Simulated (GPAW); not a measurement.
A computed O K-edge spectrum of one site in a crystal of H, Mn and O, with its zero at a photon energy of about 526.5 eV (LDA puts this hole about 4 eV below PBE, itself good to a few eV). Method: GPAW, LDA + U, full core hole (charged cell) in a small cell, dipole transitions, broadening that rises with energy.

Energy from the lowest empty level; intensity scaled to a mean of 1 over the first 20 eV:

```tsv
E (eV)	intensity
-2.0	0.00
-1.4	0.00
-0.8	0.00
-0.2	0.01
0.4	0.02
1.0	0.23
1.6	0.72
2.2	0.92
2.8	0.99
3.4	2.04
4.0	1.84
4.6	1.83
5.2	2.81
5.8	2.39
6.4	1.89
7.0	1.61
7.6	1.38
8.2	1.15
8.8	0.94
9.4	0.82
10.0	0.79
10.6	0.75
11.2	0.66
11.8	0.62
12.4	0.67
13.0	0.71
13.6	0.67
14.2	0.58
14.8	0.50
15.4	0.47
16.0	0.50
16.6	0.58
17.2	0.67
17.8	0.74
18.4	0.81
19.0	0.86
19.6	0.92
20.2	0.97
20.8	1.02
21.4	1.04
22.0	1.03
22.6	1.00
23.2	0.95
23.8	0.91
24.4	0.87
25.0	0.85
25.6	0.84
26.2	0.83
26.8	0.82
27.4	0.80
28.0	0.76
28.6	0.71
29.2	0.68
29.8	0.65
30.4	0.66
31.0	0.68
31.6	0.71
```

Which coordination does this site have?

A K edge sees empty p states; the first features are O p mixed into the empty d states of the Mn neighbours, and the broad ones above probably into the cations' higher empty bands. It is atom 2 of MnH2O2 (Cm), with 1 H at 0.97 Å and 3 Mn at 2.19 Å (distorted tetrahedral, site symmetry m). Its main maxima below 24 eV lie at 3.6 eV (2.25), 5.3 eV (2.83), 13.1 eV (0.72) and 21.5 eV (1.04). A near-edge spectrum doesn't fix the structure by itself; it is matched against candidates. The hole lies in one spin channel, while the script sums the empty states of both and takes the lower zero; where the two channels are split, this blurs and shifts the curve. The crystal has 2 inequivalent O sites and not all are shown here, while a measurement adds them all. The spins start ferromagnetically in a simple order, which needn't be the measured one; gap and edge can depend on it. The holes are only 5.7 Å apart, so the shape is probably not converged with cell size; no larger cell was run here. The mesh is coarse (0.45 Å⁻¹ between points), so small maxima may be mesh ripples. Lifetime broadening is put in by hand, and intensities beyond about 20 eV depend on it and on the partial waves. The structure is a computed Materials Project entry and may be a hypothetical form.

Measured cost of the runs behind these results (GPAW, LDA+U, spin-polarised, MnH2O2, cutoff 500 eV), all on 4 MPI ranks of Intel Xeon Platinum 8488C (Sapphire Rapids), shared host:

| run | atoms | k-mesh | spectrum's k-mesh | empty bands | core hole | wall time |
| --- | --- | --- | --- | --- | --- | --- |
| SCF | 5 | 9×9×6 | – | – | – | 32 s |
| core-level spectrum | 15 | 3×3×3 | 3×3×3 | 97 | FCH | 84 s |

[Banner, clock and machine lines of the logs are left out without a mark of their own.]

[Logs are printed without paths, hosts, clocks, repeated set-up lines and the standing remarks that a program may print on its own settings, such as how far it seeks lower states.]

[Hosts, paths, dates, database ids (printed as entryN), source tags and the programs' standing remarks are cut or masked in the printed files.]

[Lists of maxima count a maximum above −3 eV only where it reaches 4 % of the highest in the window and stands out from its surroundings by 2 % of it (1.5 % where it reaches 55 %); shoulders and weaker maxima are passed over, and of the rest the first, up to two pre-edge ones and the few strongest are named.]
